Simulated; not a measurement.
# Quasiparticle gap of As2O3 (layers cut from the bulk crystal)

How far does one-shot GW move the PBE gap of As2O3 (layers cut from the bulk crystal)?

Main program and level: unnamed code; PBE, then G0W0 on it, plane waves, PAW.

Most raw output is cut from this account.

## (1) Set-up

The cell holds 10 atoms: 4 As and 6 O. Cell: a = 8.659 Å, b = 4.534 Å, c = 26.400 Å, α = 90.0°, β = 90.0°, γ = 90.0°. It derives from As2O3. Vacuum lies along c.

The structure was relaxed with PBE-D3(BJ). The runs that relaxed it are not among those shown. The Coulomb interaction is cut off across the vacuum.

## (2) The PBE band structure

Levels along a band path and on the mesh show where this functional puts the band edges.

This step: DFT, PBE, plane waves, PAW; PAW set soft_1.

input.yaml

```yaml
crystal:
  lattice:
    - [8.6588920235, 0.0, 0.0]
    - [0.0, 4.533718059, 0.0]
    - [0.0, 0.0, 26.4]
  atoms:
    - { symbol: As, position: [0.376900901, 0.3896204861, 0.4692632391] }
    - { symbol: O, position: [1.0079575787, 0.1956647262, 0.4719680831] }
    - { symbol: O, position: [0.5085767173, 0.6955121836, 0.4720436239] }
    - { symbol: O, position: [0.2187790105, 0.5841297016, 0.4997509799] }
    - { symbol: As, position: [0.8763554928, 0.8896309025, 0.4694412533] }
    - { symbol: As, position: [0.0611713772, 0.3896309025, 0.5305587467] }
    - { symbol: O, position: [0.7187478595, 0.0841297016, 0.5002490201] }
    - { symbol: O, position: [0.4289501527, 0.1955121836, 0.5279563761] }
    - { symbol: O, position: [0.9295692913, 0.6956647262, 0.5280319169] }
    - { symbol: As, position: [0.560625969, 0.8896204861, 0.5307367609] }
  periodic: [true, true, false]
kpoints:
  mp_grid: { grid: [2, 4, 1] }
  band_path:
    path: [[0, 0, 0], [0.5, 0, 0], [0.5, 0.5, 0], [0, 0.5, 0], [0, 0, 0]]
    npoints: 10
hamiltonian:
  xc: pbe
  pseudopotentials: { kind: paw, paw: { folder: soft_1 } }
scf:
  occupations: { method: fermi_dirac, width: 0.02 }
  n_extra_bands: 7
output:
  eigenvalues: true
  write_density: true
  write_potential: true
  elf: true
  volumetric_format: npy
```

Launch:

```console
dft run input.yaml --threads 4 --pin off --max-ram 17510MiB --backend cpu --events-out ev --progress --plain --runs-dir out
```

Elapsed: 18 s, on 4 threads of Intel Xeon 6975P-C (Granite Rapids), shared host; peak memory 2.5 GiB; 69 s of CPU time.

Numbers from this step:

```yaml
filled_bands: 48
gap: 4.028 eV
valence_top_at: Γ
conduction_bottom_at: Γ
least_direct_gap: 4.028 eV
cell_height: 26.40 Å
thickness_between_outer_atoms: 1.623 Å
ionisation_potential_top_face: 6.063 eV
electron_affinity_top_face: 2.034 eV
```

Over mesh and path the gap is 4.028 eV, in a supercell, where edges may be folded. The program's warnings for this run: xc potential rough in thin density.

The electronic bands at the labelled points (eV, zero at the top of the highest nominally filled band):

```
  point  band 45  band 46  band 47  band 48  band 49  band 50  band 51  band 52
      Γ    -1.23    -1.03    -0.69     0.00     4.03     4.31     4.40     4.63
halfway    -1.14    -1.09    -0.54    -0.08     4.05     4.25     4.44     4.60
      X    -1.13    -1.12    -0.28    -0.28     4.14     4.14     4.52     4.52
halfway    -1.11    -1.11    -0.52    -0.52     4.36     4.36     4.70     4.71
      S    -1.31    -1.31    -0.72    -0.72     4.57     4.57     4.87     4.87
halfway    -1.26    -1.26    -0.74    -0.74     4.46     4.46     4.87     4.87
      Y    -1.18    -1.18    -0.78    -0.78     4.37     4.37     4.87     4.87
halfway    -1.25    -0.93    -0.92    -0.32     4.27     4.47     4.55     4.67
      Γ    -1.23    -1.03    -0.69     0.00     4.03     4.31     4.40     4.63
```

Electrostatic potential energy in the ca plane at fractional y = 0.196, with atoms of O within 0.2 Å of it. With pseudopotentials it is smooth inside the atoms' cores, unlike the true potential.

Values in eV, 12 rows by 16 columns, each cell a mean:
```
  0   0   0   0   0  -1 -13  -8  -5  -1   0   0   0   0   0   0
  0   0   0   0   0  -1  -4  -2  -1   0   0   0   0   0   0   0
  0   0   0   0   0  -1  -2  -9   0   0   0   0   0   0   0   0
  0   0   0   0   0   0  -1 -16  -2   0   0   0   0   0   0   0
  0   0   0   0   0   0   0  -3  -3  -1   0   0   0   0   0   0
  0   0   0   0   0  -1  -3  -4  -7  -1   0   0   0   0   0   0
  0   0   0   0   0  -2 -11 -13 -18   0   0   0   0   0   0   0
  0   0   0   0   0  -2 -16 -12 -11   0   0   0   0   0   0   0
  0   0   0   0   0  -1  -7  -4  -1   0   0   0   0   0   0   0
  0   0   0   0   0   0  -1  -3  -3  -1   0   0   0   0   0   0
  0   0   0   0   0   0  -3  -8 -13  -2   0   0   0   0   0   0
  0   0   0   0   0   0 -17 -15 -15  -2   0   0   0   0   0   0
```
Columns run along c (16.0 Å, from fractional 0.23 to 0.83 of the cell; values clipped at the 3rd and 97th percentile), rows up along a (8.7 Å). Atoms in or near the plane, at fractional coordinates: O at (0.47, 0.01), O at (0.53, 0.43).

ELF in the ca plane at fractional y = 0.196, with atoms of O within 0.2 Å of it. It is the smooth field of the valence electrons, not physical close to the nuclei.

Ten even steps from '0' (0.00) to '9' (0.96), each cell a mean:
```
00000000000000000014787763367875310000000000
00000000000000000002577631123321000000000000
00000000000000000001233210000000000000000000
00000000000000000000011122100000000000000000
00000000000000000000013577630000000000000000
00000000000000000000036888851000000000000000
00000000000000000000158888741000000000000000
00000000000000000000147887410000000000000000
00000000000000000000013442100000000000000000
00000000000000000000000001111000000000000000
00000000000000000011110024653100000000000000
00000000000000012466642257886310000000000000
00000000000000025799874476478520000000000000
00000000000000147999985467688620000000000000
00000000000000258999986457887520000000000000
00000000000000147999986324564200000000000000
00000000000000013678864100110000000000000000
00000000000000000112211000000000000000000000
00000000000000000000000001356653200000000000
00000000000000000001233213689998631000000000
00000000000000000014788644689999742000000000
00000000000000000036887864689999842000000000
00000000000000000026874664579998631000000000
```
Columns run along c (16.0 Å, from fractional 0.17 to 0.77 of the cell), rows up along a (8.7 Å). Atoms in or near the plane, at fractional coordinates: O at (0.47, 0.01), O at (0.53, 0.43).

## (3) G0W0 on the 2×4×1 mesh

G0W0 replaces the xc potential by a self-energy built once from the orbitals of the start. Levels are corrected in the window of bands that the input names, at points of the mesh.

This step: G0W0 on PBE, plane waves, PAW; PAW set soft_1.

Changes to input.yaml since step 2:

```diff
@@ -19,5 +19,2 @@
   mp_grid: { grid: [2, 4, 1] }
-  band_path:
-    path: [[0, 0, 0], [0.5, 0, 0], [0.5, 0.5, 0], [0, 0.5, 0], [0, 0, 0]]
-    npoints: 10
 hamiltonian:
@@ -26,9 +23,9 @@
 scf:
-  occupations: { method: fermi_dirac, width: 0.02 }
-  n_extra_bands: 7
-output:
-  eigenvalues: true
-  write_density: true
-  write_potential: true
-  elf: true
-  volumetric_format: npy
+  occupations: { method: fixed }
+  convergence: { dr2_threshold: 1.0e-10 }
+gw:
+  n_empty_bands: 832
+  ecut_chi: 50.0
+  qp_bands: [v3, c3]
+  qp_kpoints: band_edges
+  screening: { model: contour_deformation }
```

Wall time 7.1 min (4 threads); peak memory 11 GiB.

Numbers from this step:

- bands summed: 880
- plane waves in the screening matrix: 843
- q-points in the mesh: 8
- G0W0 gap over the corrected points: 6.723 eV
- k of the valence top: 0, 0, 0
- k of the conduction bottom: 0, 0, 0
- starting gap on the mesh: 4.028 eV
- Z at the valence top: 0.7893
- Z at the conduction bottom: 0.8231
- least direct G0W0 gap over the corrected points: 6.723 eV

Over 5 of 6 irreducible mesh points the G0W0 gap is 6.723 eV, in a supercell, where edges may be folded. The PBE gap of this run on the mesh is 4.028 eV. The two states that bound the G0W0 gap lie that far apart at the start, so the correction of the gap is 6.723 − 4.028 = +2.695 eV.

Labels follow the order of the start: v1 is the top filled band, c1 the lowest empty one; levels that stay degenerate share a row, the window can cut a multiplet, doubted levels are not marked in this list, bands outside the window were not corrected, and the list may be a part of the corrected levels. The levels before and after the correction (eV, zero at the valence-band top of each column):

```
           conduction bottom  valence top
Kohn-Sham               4.03         0.00
     G0W0               6.72         0.00
```

```
           level  occupation  energy (eV)
Kohn-Sham   Γ v3           2       -1.034
Kohn-Sham   Γ v2           2       -0.689
Kohn-Sham   Γ v1           2        0.000
Kohn-Sham   Γ c1           0        4.028
Kohn-Sham   Γ c2           0        4.308
Kohn-Sham   Γ c3           0        4.401
     G0W0   Γ v3           2       -1.188
     G0W0   Γ v2           2       -0.788
     G0W0   Γ v1           2        0.000
     G0W0   Γ c1           0        6.723
     G0W0   Γ c2           0        6.866
     G0W0   Γ c3           0        7.153
```

The parts of the quasiparticle energy for the two states that bound the G0W0 gap, in eV on the run's own scale (QP = start + Σx + Σc − Vxc, with Σc at the quasiparticle energy):

```
             edge  k  band   start       Σx      Σc      Vxc      Z      QP
      valence top  Γ    48  −6.063  −22.445   2.641  −18.777  0.789  −7.090
conduction bottom  Γ    49  −2.034   −9.157  −2.879  −13.704  0.823  −0.367
```

## (4) Spin-orbit coupling

This run has two-component orbitals with spin-orbit coupling.

This step: DFT, PBE with spin-orbit coupling, plane waves, PAW; PAW set soft_1.

Changes to input.yaml since step 3:

```diff
@@ -19,13 +19,15 @@
   mp_grid: { grid: [2, 4, 1] }
+  band_path:
+    path: [[0.0, 0.0, 0.0], [0.5, 0.0, 0.0], [0.5, 0.5, 0.0], [0.0, 0.5, 0.0]]
+    npoints: 1
 hamiltonian:
   xc: pbe
-  pseudopotentials: { kind: paw, paw: { folder: soft_1 } }
+  pseudopotentials: { kind: paw_fr, paw: { folder: soft_1 } }
 scf:
   occupations: { method: fixed }
-  convergence: { dr2_threshold: 1.0e-10 }
-gw:
-  n_empty_bands: 832
-  ecut_chi: 50.0
-  qp_bands: [v3, c3]
-  qp_kpoints: band_edges
-  screening: { model: contour_deformation }
+  n_extra_bands: 14
+magnetization:
+  noncollinear: true
+  spin_orbit: true
+output:
+  eigenvalues: true
```

Run time: 56 s. Hardware: 4 threads; peak memory 7 GiB.

Numbers from this step:

- gap: 4.019 eV
- valence top at: Γ
- conduction bottom at: Γ
- least direct gap: 4.019 eV
- cell height: 26.40 Å
- thickness between outer atoms: 1.623 Å
- ionisation potential (top face): 6.063 eV
- electron affinity (top face): 2.044 eV

Over mesh and listed points the gap is 4.019 eV, in a supercell, where edges may be folded. PBE+SOC against PBE: 4.019 − 4.028 = −0.009 eV, with the same mesh, set of files (read in its fully relativistic form for the spin-orbit run) and cutoff, and both edges at the same k points. The spin-orbit run sees mesh and listed points alone, so its gap is an upper bound: the coupling can move an edge off these points, the more so as this crystal has no centre of inversion, and the change over the zone, its sign included where it is small, is not known.

## (5) The runs together

Each gap is the least one over the points named; times are wall times on shared hosts, not benchmarks. A G0W0 time includes the run's own self-consistent start. Runs with listed points see these and the mesh alone, so an edge that moves elsewhere is missed. Rows marked * are further runs, not shown as steps, whose inputs differ from the G0W0 step on the same start in the columns given; solver thresholds can differ too.

```
    level   mesh       files, cutoff  bands summed, screening                          points  gap (eV)  valence top  conduction bottom  least direct gap (eV)     time
      PBE  2×4×1  soft_1 PAW, 420 eV                        -                   mesh and path     4.028            Γ                  Γ                  4.028     18 s
  PBE+SOC  2×4×1  soft_1 PAW, 420 eV                        -          mesh and listed points     4.019            Γ                  Γ                  4.019     56 s
G0W0@PBE*  2×4×1  soft_1 PAW, 420 eV               396, 28 eV  5 of 6 irreducible mesh points     6.922            Γ                  Γ                  6.922     97 s
 G0W0@PBE  2×4×1  soft_1 PAW, 420 eV               880, 50 eV  5 of 6 irreducible mesh points     6.723            Γ                  Γ                  6.723  7.1 min
```

## (6) Results

- PBE gap over mesh and path: 4.028 eV, in a supercell, where edges may be folded
- G0W0@PBE gap over 5 of 6 irreducible mesh points: 6.723 eV, in a supercell, where edges may be folded
- PBE+SOC gap over mesh and listed points: 4.019 eV
- GW settings: 2×4×1 mesh, 832 empty bands, screening to 50 eV, PAW set soft_1 files
- known limits: finite bands, screening cutoff and k mesh; no spin-orbit coupling in G0W0; folded zone; screening cutoff under 40 eV in some runs

Over 5 of 6 irreducible mesh points the G0W0 gap is 6.723 eV, in a supercell, where edges may be folded. The PBE gap of this run on the mesh is 4.028 eV. The two states that bound the G0W0 gap lie that far apart at the start, so the correction of the gap is 6.723 − 4.028 = +2.695 eV. The valence state moves by −7.090 − (−6.063) = −1.027 eV and the conduction state by −0.367 − (−2.034) = +1.667 eV, on the run's own scale; how far single levels stand from their limit in bands is not shown. No level off the mesh was corrected, so the G0W0 gap over the whole zone is not known from these runs. From 396 bands and 28 eV to 880 bands and 50 eV the gap moves by 6.723 − 6.922 = −0.199 eV; bands and screening cutoff rise together, so their parts are not told apart. Two runs can't test a law of convergence, so the limit is not known. PBE+SOC against PBE: 4.019 − 4.028 = −0.009 eV, with the same mesh, set of files (read in its fully relativistic form for the spin-orbit run) and cutoff, and both edges at the same k points. The spin-orbit run sees mesh and listed points alone, so its gap is an upper bound: the coupling can move an edge off these points, the more so as this crystal has no centre of inversion, and the change over the zone, its sign included where it is small, is not known. What spin-orbit coupling does to the G0W0 levels was not computed, so no sum with the G0W0 gap is formed. The G0W0 runs are scalar-relativistic. The cell of 10 atoms is not primitive: within 0.02 Å a cell of 5 atoms repeats. Its zone is folded, so k points refer to this cell and don't show whether the crystal's gap is direct. No pair of G0W0 runs that differ in the mesh alone is shown (2×4×1 is a supercell whose nearest images lie 17 Å apart), so the error from the mesh is not known here. G0W0 is shown with one set of atomic data (soft_1 PAW), so the error from the files is not known here. A screening cutoff under 40 eV is crude: G0W0@PBE with 396 bands at 28 eV.

[Paths, hosts, dates, memory and timing lines, banners, echoed tables and standing remarks are left out of the program output.]

[Logs are printed without paths, hosts, clocks, repeated set-up lines and the standing remarks that a program may print on its own settings, such as how far it seeks lower states.]

[Runs of the session that timed out or met a known fault of the program may be left out.]

[Cells called generated may have been cut or substituted from an entry of the Crystallography Open Database or the Materials Project.]

[Hosts, paths, dates, database ids (printed as entryN), source tags and the programs' standing remarks are cut or masked in the printed files.]
